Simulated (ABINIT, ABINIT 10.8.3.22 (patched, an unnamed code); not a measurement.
# How the form of the self-energy moves the gap of BaO (Fm-3m)

How much does the gap of BaO (Fm-3m) depend on the approximation to the self-energy?

Program: ABINIT 10.8.3.22 (patched build). Level of theory: LDA and many-body steps on it, plane waves. Results are calculated unless marked as measured.

The database entry behind the starting cell differs from later determinations by our own check (about 0.7 % short), so it need not match the best structure at ambient conditions.

## Step 1: Set-up

Symmetry: Fm-3m, No. 225, cubic system. The conventional cell has a = 5.500 Å, b = 5.500 Å, c = 5.500 Å, α = 90.00°, β = 90.00°, γ = 90.00°. Nearest to Ba lie 6 O at 2.75 Å. Nearest to O lie 6 Ba at 2.75 Å. Farther neighbours and most contacts between anions are not listed.

As a file:

```cif
data_structure
_symmetry_space_group_name_H-M 'P 1'
_symmetry_Int_Tables_number 1
_cell_length_a 3.8891
_cell_length_b 3.8891
_cell_length_c 3.8891
_cell_angle_alpha 60.000
_cell_angle_beta 60.000
_cell_angle_gamma 60.000
_cell_volume 41.59
loop_
_atom_site_label
_atom_site_type_symbol
_atom_site_fract_x
_atom_site_fract_y
_atom_site_fract_z
_atom_site_occupancy
Ba1 Ba 0.00000 0.00000 0.00000 1
O2 O 0.50000 0.50000 0.50000 1
```

The cell and positions come from the Crystallography Open Database and are kept as given unless a step says otherwise. Spin-orbit coupling is left out unless a step names it.

## Step 2: Empty states on the mesh, 4×4×4 mesh, 112 bands

This step: ABINIT 10.8.3.22 (patched build); DFT, LDA, plane waves, norm-conserving pseudopotentials.

The sums over transitions need many empty states on a uniform mesh; this step solves for them.

run.abi

```
acell 3*1.0 Angstrom
rprim 
  -0.000000000000 2.750000000000 2.750000000000
  2.750000000000 -0.000000000000 2.750000000000
  2.750000000000 2.750000000000 -0.000000000000
ntypat 2
znucl 56 8
natom 2
typat 1 2
xred 
  0.000000000000 0.000000000000 0.000000000000
  0.500000000000 0.500000000000 0.500000000000
pp_dirpath "pseudos"
pseudos "Ba.upf, O.upf"
ecut 36
ngkpt 4 4 4
nshiftk 1
shiftk 0 0 0
kptopt 1
chksymbreak 0
iscf -2
irdden 1
istwfk *1
nband 112
nbdbuf 10
tolwfr 1e-09
nstep 60
prtvol 0
indata_prefix "in"
outdata_prefix "out"
tmpdata_prefix "tmp"
```

The run is started by

```bash
$ abinit run.abi > log
```

Numbers of over 12 decimals in the logs are rounded to 6 here.

The log of the run:

```text
.Version 10.8.3.22 of ABINIT. v10.8.2 released Aug 2026.

 Symmetries : space group Fm -3 m (#225); Bravais cF (face-center cubic)
[... echo of the input left out ...]
== DATASET  1 ==================================================================
-   mpi_nproc: 1, omp_nthreads: -1 (-1 if OMP is not activated)

--- !DatasetInfo
iteration_state: {dtset: 1, }
dimensions: {natom: 2, nkpt: 8, mband: 112, nsppol: 1, nspinor: 1, nspden: 1, mpw: 2914, }
cutoff_energies: {ecut:  36.0, pawecutdg:  -1.0, }
[...]
3.36207    3.36760    3.36760    3.36760    3.39364    3.39364    3.39364    3.39984
   3.39984    3.39984    3.50685    3.50685    3.52039    3.52039    3.52039    3.52162
 prteigrs : prtvol=0 or 1, do not print more k-points.

== END DATASET(S) ==============================================================
================================================================================

 -outvars: echo values of variables after computation  --------
            nband         112
             nkpt           8
          spgroup         225
 [... the other variables as echoed above ...]

 Calculation completed.
```

Elapsed: 55 s, on 1 MPI rank of Arm Neoverse V1, shared host; peak memory 0.1 GiB.

This step gave:

| Item | Value |
| --- | --- |
| gap | 1.801 eV |
| k of the valence top | 0.5, 0.5, 0 |
| k of the conduction bottom | 0.5, 0.5, 0 |
| least direct gap | 1.801 eV |
| k points computed | 8 |
| lowest point of the top converged band, above the valence top | 86.8993 eV |

On this mesh the gap is 1.801 eV.

The density comes from a self-consistent run that is not shown.

## Step 3: Screening, 4×4×4 mesh, 46 bands, screening to 114.3 eV

The RPA dielectric matrix is built and inverted for each q.

This step: RPA screening on LDA, plane waves, norm-conserving pseudopotentials.

run.abi: that of step 2 with these lines changed.

```diff
@@ -20,10 +20,11 @@
 chksymbreak 0
-iscf -2
-irdden 1
 istwfk *1
-nband 112
-nbdbuf 10
-tolwfr 1e-09
-nstep 60
-prtvol 0
+occopt 1
+irdwfk 1
+optdriver 3
+nband 46
+ecuteps 4.2
+inclvkb 2
+awtr 1
+symchi 1
 indata_prefix "in"
```

The run is started by

```bash
$ abinit run.abi > log
```

The log of the run:

```text
.Version 10.8.3.22 of ABINIT. v10.8.2 released Aug 2026.

 Symmetries : space group Fm -3 m (#225); Bravais cF (face-center cubic)
[... echo of the input left out ...]
== DATASET  1 ==================================================================
-   mpi_nproc: 1, omp_nthreads: -1 (-1 if OMP is not activated)

--- !DatasetInfo
iteration_state: {dtset: 1, }
dimensions: {natom: 2, nkpt: 8, mband: 46, nsppol: 1, nspinor: 1, nspden: 1, mpw: 2914, }
cutoff_energies: {ecut:  36.0, pawecutdg:  -1.0, }
electrons: {nelect:   1.60000000E+01, charge:   0.00000000E+00, occopt:   1.00000000E+00, tsmear:   1.00000000E-02, }

 SCREENING: Calculation of the susceptibility and dielectric matrices

 Based on a program developped by R.W. Godby, V. Olevano, G. Onida, and L. Reining.
 Incorporated in ABINIT by V. Olevano, G.-M. Rignanese, and M. Torrent.
.Using double precision arithmetic ; gwpc =  8

[... cell and pseudopotentials left out ...]
--------------------------------------------------------------------------------

 ==== K-mesh for the wavefunctions ====
 Number of points in the irreducible wedge :     8
[... list of points left out ...]
 Together with 48 symmetry operations and time-reversal symmetry
 yields    64 points in the full Brillouin Zone.

 ==== Q-mesh for the screening function ====
 Number of points in the irreducible wedge :     8
[... list of points left out ...]
 Together with 48 symmetry operations and time-reversal symmetry
 yields    64 points in the full Brillouin Zone.

 setmesh: FFT mesh size selected  =    27x   27x   27
          total number of points  =        19683

 vcoul_init : cutoff-mode = AUXILIARY_FUNCTION
 q-points for optical limit:   1
     1)      0.000010    0.000020    0.000030

- screening: taking advantage of time-reversal symmetry
- Maximum band index for partially occupied states nbvw = 8
- Remaining bands to be divided among processors   nbcw = 38
- Number of bands treated by each node ~38

 Number of electrons calculated from density =   16.0000; Expected =   16.0000
 average of density, n =  0.057003
 r_s =    1.6119
 omega_plasma =   23.0305 [eV]

 calculating chi0 at frequencies [eV] :
  1    0.000000E+00    0.000000E+00
  2    0.000000E+00    2.303049E+01

--------------------------------------------------------------------------------
  q-point number  1        q = ( 0.000000, 0.000000, 0.000000) [r.l.u.]
--------------------------------------------------------------------------------
[... chi0 elements left out ...]
 For q-point:  0.000010 0.000020 0.000030
  dielectric constant =   4.3463
  dielectric constant without local fields =   4.8213

  Average fulfillment of the sum rule on Im[epsilon] for q-point    1 :     60.02  [%]
[... wings left out ...]
  q-point number  2        q = ( 0.250000, 0.000000, 0.000000) [r.l.u.]
--------------------------------------------------------------------------------
[... chi0 elements left out ...]
  Average fulfillment of the sum rule on Im[epsilon] for q-point    2 :     80.40  [%]

 [... 6 further q-points ...]
```

Elapsed: 18 s, on 1 MPI rank; peak memory 0.2 GiB.

This step gave:

```yaml
eps_infinity_with_local_fields_on_this_mesh_along_the_program_s_q_direction: 4.346
the_same_without_local_fields: 4.821
plasma_frequency: 23.03 eV
plane_waves_in_the_screening_matrix: 113
```

Local fields lower ε∞ by 10 %. On a Γ-centred mesh this coarse the value itself is usually too large, while a short band sum pulls it down.

## Step 4: G0W0, Godby-Needs plasmon pole

The self-energy is evaluated for the states that the input lists, and the levels follow from it, in one-shot runs by the linearised quasiparticle equation.

This step: G0W0 on LDA, plane waves, norm-conserving pseudopotentials.

run.abi: that of step 3 with these lines changed.

```diff
@@ -23,8 +23,17 @@
 irdwfk 1
-optdriver 3
+optdriver 4
 nband 46
+gwcalctyp 0
+ecutsigx 36
+symsigma 1
+nkptgw 2
+kptgw 
+  0.5000000000 0.5000000000 0.0000000000
+  0.0000000000 0.0000000000 0.0000000000
+bdgw 
+  6 10
+  6 12
 ecuteps 4.2
-inclvkb 2
-awtr 1
-symchi 1
+irdscr 1
+ppmodel 1
 indata_prefix "in"
```

The run is started by

```bash
$ abinit run.abi > log
```

The log of the run:

```text
.Version 10.8.3.22 of ABINIT. v10.8.2 released Aug 2026.

 Symmetries : space group Fm -3 m (#225); Bravais cF (face-center cubic)
[... echo of the input left out ...]
== DATASET  1 ==================================================================
-   mpi_nproc: 1, omp_nthreads: -1 (-1 if OMP is not activated)

--- !DatasetInfo
iteration_state: {dtset: 1, }
dimensions: {natom: 2, nkpt: 8, mband: 46, nsppol: 1, nspinor: 1, nspden: 1, mpw: 2914, }
cutoff_energies: {ecut:  36.0, pawecutdg:  -1.0, }
electrons: {nelect:   1.60000000E+01, charge:   0.00000000E+00, occopt:   1.00000000E+00, tsmear:   1.00000000E-02, }

 SIGMA: Calculation of the GW corrections

 Based on a program developped by R.W. Godby, V. Olevano, G. Onida, and L. Reining.
 Incorporated in ABINIT by V. Olevano, G.-M. Rignanese, and M. Torrent.
.Using double precision arithmetic ; gwpc =  8

[... cell and pseudopotentials left out ...]
--------------------------------------------------------------------------------

 ==== K-mesh for the wavefunctions ====
 Number of points in the irreducible wedge :     8
[... list of points left out ...]
 Together with 48 symmetry operations and time-reversal symmetry
 yields    64 points in the full Brillouin Zone.

 ==== Q-mesh for screening function ====
 Number of points in the irreducible wedge :     8
[... list of points left out ...]
 Together with 48 symmetry operations and time-reversal symmetry
 yields    64 points in the full Brillouin Zone.

 vcoul_init : cutoff-mode = AUXILIARY_FUNCTION
 q-points for optical limit:   1
     1)      0.000010    0.000020    0.000030
 setmesh: FFT mesh size selected  =    40x   40x   40
          total number of points  =        64000

 Number of electrons calculated from density =   16.0000; Expected =   16.0000
 average of density, n =  0.057003
 r_s =    1.6119
 omega_plasma =   23.0305 [eV]

 === KS Band Gaps ===
  >>>> For spin  1
   Minimum direct gap =   1.8012 [eV], located at k-point      :   0.5000  0.5000  0.0000
   Fundamental gap    =   1.8012 [eV], Top of valence bands at :   0.5000  0.5000  0.0000
                                       Bottom of conduction at :   0.5000  0.5000  0.0000
 SIGMA fundamental parameters:
 PLASMON POLE MODEL  1
 number of plane-waves for SigmaX                 2891
 number of plane-waves for SigmaC and W            113
 number of plane-waves for wavefunctions          2891
 number of bands                                    46
 number of independent spin polarizations            1
 number of spinorial components                      1
 number of k-points in IBZ                           8
 number of q-points in IBZ                           8
 number of symmetry operations                      48
 number of k-points in BZ                           64
 number of q-points in BZ                           64
 number of frequencies for dSigma/dE                 9
 frequency step for dSigma/dE [eV]                0.25
 number of omega for Sigma on real axis              0
 max omega for Sigma on real axis  [eV]           0.00
 zcut for avoiding poles [eV]                     0.10

 EPSILON^-1 parameters (SCR file):
 dimension of the eps^-1 matrix on file            113
 dimension of the eps^-1 matrix used               113
 number of plane-waves for wavefunctions          2891
 number of bands                                    46
 number of q-points in IBZ                           8
 number of frequencies                               2
 number of real frequencies                          1
 number of imag frequencies                          1

 matrix elements of self-energy operator (all in [eV])

 Perturbative Calculation

--- !SelfEnergy_ee
iteration_state: {dtset: 1, }
kpoint     : [   0.500,    0.500,    0.000, ]
spin       : 1
KS_gap     :    1.801
QP_gap     :    3.093
Delta_QP_KS:    1.292
data: !SigmaeeData |
     Band     E0 <VxcDFT>   SigX SigC(E0)      Z dSigC/dE  Sig(E)    E-E0       E
        6   5.226 -18.429 -23.463   4.606   0.770  -0.298 -18.759  -0.329   4.897
        7   5.226 -18.429 -23.463   4.606   0.770  -0.298 -18.759  -0.329   4.897
        8   5.446 -18.417 -23.293   4.442   0.775  -0.290 -18.753  -0.336   5.110
        9   7.248  -9.085  -4.483  -3.472   0.847  -0.181  -8.128   0.956   8.204
       10  11.511 -11.877  -6.696  -3.636   0.837  -0.195 -10.585   1.293  12.804

--- !SelfEnergy_ee
iteration_state: {dtset: 1, }
kpoint     : [   0.000,    0.000,    0.000, ]
spin       : 1
KS_gap     :    3.878
QP_gap     :    5.199
Delta_QP_KS:    1.322
data: !SigmaeeData |
     Band     E0 <VxcDFT>   SigX SigC(E0)      Z dSigC/dE  Sig(E)    E-E0       E
        6   4.993 -18.277 -23.455   4.728   0.768  -0.302 -18.623  -0.346   4.647
[...]
10  10.087 -10.115  -4.929  -3.749   0.842  -0.188  -8.904   1.210  11.297
       11  10.087 -10.115  -4.929  -3.749   0.842  -0.188  -8.904   1.210  11.297
       12  10.087 -10.115  -4.929  -3.749   0.842  -0.188  -8.904   1.210  11.297

== END DATASET(S) ==============================================================
================================================================================

 -outvars: echo values of variables after computation  --------
           etotal      0.0000000000E+00
            nband          46
             nkpt           8
          spgroup         225
 [... the other variables as echoed above ...]

 Calculation completed.
```

It took 7.3 s on 1 MPI rank; peak memory 0.21 GiB.

Numbers from this step:

```yaml
g0w0_gap_on_the_points_computed: 3.094 eV
starting_gap_on_the_mesh: 1.801 eV
k_of_the_valence_top: 0.5, 0.5, 0
k_of_the_conduction_bottom: 0.5, 0.5, 0
z_at_the_valence_top: 0.775
z_at_the_conduction_bottom: 0.847
least_direct_g0w0_gap_on_the_computed_points: 3.094 eV
```

The gap on the mesh goes from 1.80 eV to 3.09 eV, a correction of +1.29 eV.

## Step 5: G0W0, Engel-Farid plasmon pole

run.abi: that of step 4 with these lines changed.

```diff
@@ -37,3 +37,3 @@
 irdscr 1
-ppmodel 1
+ppmodel 4
 indata_prefix "in"
```

The run is started by

```bash
$ abinit run.abi > log
```

The log of the run:

```text
.Version 10.8.3.22 of ABINIT. v10.8.2 released Aug 2026.

 Symmetries : space group Fm -3 m (#225); Bravais cF (face-center cubic)
[... echo of the input left out ...]
== DATASET  1 ==================================================================
-   mpi_nproc: 1, omp_nthreads: -1 (-1 if OMP is not activated)

--- !DatasetInfo
iteration_state: {dtset: 1, }
dimensions: {natom: 2, nkpt: 8, mband: 46, nsppol: 1, nspinor: 1, nspden: 1, mpw: 2914, }
cutoff_energies: {ecut:  36.0, pawecutdg:  -1.0, }
electrons: {nelect:   1.60000000E+01, charge:   0.00000000E+00, occopt:   1.00000000E+00, tsmear:   1.00000000E-02, }

 SIGMA: Calculation of the GW corrections

 Based on a program developped by R.W. Godby, V. Olevano, G. Onida, and L. Reining.
 Incorporated in ABINIT by V. Olevano, G.-M. Rignanese, and M. Torrent.
.Using double precision arithmetic ; gwpc =  8

[... cell and pseudopotentials left out ...]
--------------------------------------------------------------------------------

 ==== K-mesh for the wavefunctions ====
 Number of points in the irreducible wedge :     8
[... list of points left out ...]
 Together with 48 symmetry operations and time-reversal symmetry
 yields    64 points in the full Brillouin Zone.

 ==== Q-mesh for screening function ====
 Number of points in the irreducible wedge :     8
[... list of points left out ...]
 Together with 48 symmetry operations and time-reversal symmetry
 yields    64 points in the full Brillouin Zone.

 vcoul_init : cutoff-mode = AUXILIARY_FUNCTION
 q-points for optical limit:   1
     1)      0.000010    0.000020    0.000030
 setmesh: FFT mesh size selected  =    40x   40x   40
          total number of points  =        64000

 Number of electrons calculated from density =   16.0000; Expected =   16.0000
[...]
number of omega for Sigma on real axis              0
 max omega for Sigma on real axis  [eV]           0.00
 zcut for avoiding poles [eV]                     0.10

 EPSILON^-1 parameters (SCR file):
 dimension of the eps^-1 matrix on file            113
 dimension of the eps^-1 matrix used               113
 number of plane-waves for wavefunctions          2891
 number of bands                                    46
 number of q-points in IBZ                           8
 number of frequencies                               2
 number of real frequencies                          1
 number of imag frequencies                          1

 matrix elements of self-energy operator (all in [eV])

 Perturbative Calculation

--- !SelfEnergy_ee
iteration_state: {dtset: 1, }
kpoint     : [   0.500,    0.500,    0.000, ]
spin       : 1
KS_gap     :    1.801
QP_gap     :    3.041
Delta_QP_KS:    1.239
data: !SigmaeeData |
     Band     E0 <VxcDFT>   SigX SigC(E0)      Z dSigC/dE  Sig(E)    E-E0       E
        6   5.226 -18.429 -23.463   4.560   0.780  -0.282 -18.799  -0.370   4.857
        7   5.226 -18.429 -23.463   4.560   0.780  -0.282 -18.799  -0.370   4.857
        8   5.446 -18.417 -23.293   4.399   0.784  -0.275 -18.790  -0.373   5.073
[...]
--- !SelfEnergy_ee
iteration_state: {dtset: 1, }
kpoint     : [   0.000,    0.000,    0.000, ]
spin       : 1
KS_gap     :    3.878
QP_gap     :    5.163
Delta_QP_KS:    1.285
data: !SigmaeeData |
     Band     E0 <VxcDFT>   SigX SigC(E0)      Z dSigC/dE  Sig(E)    E-E0       E
[...]
11  10.087 -10.115  -4.929  -3.840   0.850  -0.177  -8.971   1.143  11.230
       12  10.087 -10.115  -4.929  -3.840   0.850  -0.177  -8.971   1.143  11.230

== END DATASET(S) ==============================================================
================================================================================

 -outvars: echo values of variables after computation  --------
           etotal      0.0000000000E+00
            nband          46
             nkpt           8
          spgroup         225
 [... the other variables as echoed above ...]

 Calculation completed.
```

Elapsed: 5 s, on 1 MPI rank; peak memory 0.21 GiB.

This step gave:

```
G0W0 gap on the points computed              : 3.041 eV
starting gap on the mesh                     : 1.801 eV
k of the valence top                         : 0.5, 0.5, 0
k of the conduction bottom                   : 0.5, 0.5, 0
Z at the valence top                         : 0.784
Z at the conduction bottom                   : 0.855
least direct G0W0 gap on the computed points : 3.041 eV
```

Against G0W0 in ABINIT (4×4×4 mesh, 46 bands, screening to 114.3 eV, Godby-Needs plasmon pole), the gap moves by −0.053 eV.

## Step 6: G0W0, von der Linden-Horsch plasmon pole

run.abi: that of step 5 with these lines changed.

```diff
@@ -37,3 +37,3 @@
 irdscr 1
-ppmodel 4
+ppmodel 3
 indata_prefix "in"
```

The run is started by

```bash
$ abinit run.abi > log
```

The log of the run:

```text
.Version 10.8.3.22 of ABINIT. v10.8.2 released Aug 2026.

 Symmetries : space group Fm -3 m (#225); Bravais cF (face-center cubic)
[... echo of the input left out ...]
== DATASET  1 ==================================================================
-   mpi_nproc: 1, omp_nthreads: -1 (-1 if OMP is not activated)

--- !DatasetInfo
iteration_state: {dtset: 1, }
dimensions: {natom: 2, nkpt: 8, mband: 46, nsppol: 1, nspinor: 1, nspden: 1, mpw: 2914, }
cutoff_energies: {ecut:  36.0, pawecutdg:  -1.0, }
[...]
Band     E0 <VxcDFT>   SigX SigC(E0)      Z dSigC/dE  Sig(E)    E-E0       E
[...]
11  10.087 -10.115  -4.929  -3.983   0.881  -0.135  -9.054   1.060  11.147
       12  10.087 -10.115  -4.929  -3.983   0.881  -0.135  -9.054   1.060  11.147

== END DATASET(S) ==============================================================
================================================================================

 -outvars: echo values of variables after computation  --------
           etotal      0.0000000000E+00
            nband          46
             nkpt           8
          spgroup         225
 [... the other variables as echoed above ...]

 Calculation completed.
```

The job ended after 4.8 s (1 MPI rank; peak memory 0.21 GiB).

Numbers from this step:

| Item | Value |
| --- | --- |
| G0W0 gap on the points computed | 2.982 eV |
| starting gap on the mesh | 1.801 eV |
| k of the valence top | 0.5, 0.5, 0 |
| k of the conduction bottom | 0.5, 0.5, 0 |
| least direct G0W0 gap on the computed points | 2.982 eV |

Against G0W0 in ABINIT (4×4×4 mesh, 46 bands, screening to 114.3 eV, Godby-Needs plasmon pole), the gap moves by −0.112 eV.

(Part 1 of 2 ends here.)

[Paths, hosts, dates, memory and timing lines, banners, echoed tables and standing remarks are left out of the program output.]

[Logs are printed without paths, hosts, clocks, repeated set-up lines and the standing remarks that a program may print on its own settings, such as how far it seeks lower states.]

[Runs of the session that timed out or met a known fault of the program may be left out.]

[Hosts, paths, dates, database ids (printed as entryN), source tags and the programs' standing remarks are cut or masked in the printed files.]

[G0W0 gaps are taken among the corrected bands and points alone; a level outside them can change the order at an edge.]

[Where the unnamed code stands beside ABINIT at settings called matched, ABINIT's density can come from a denser mesh and the files from another edition; pairs whose starting gaps differed by over 0.03 eV were left out, so agreement reads better than it is.]
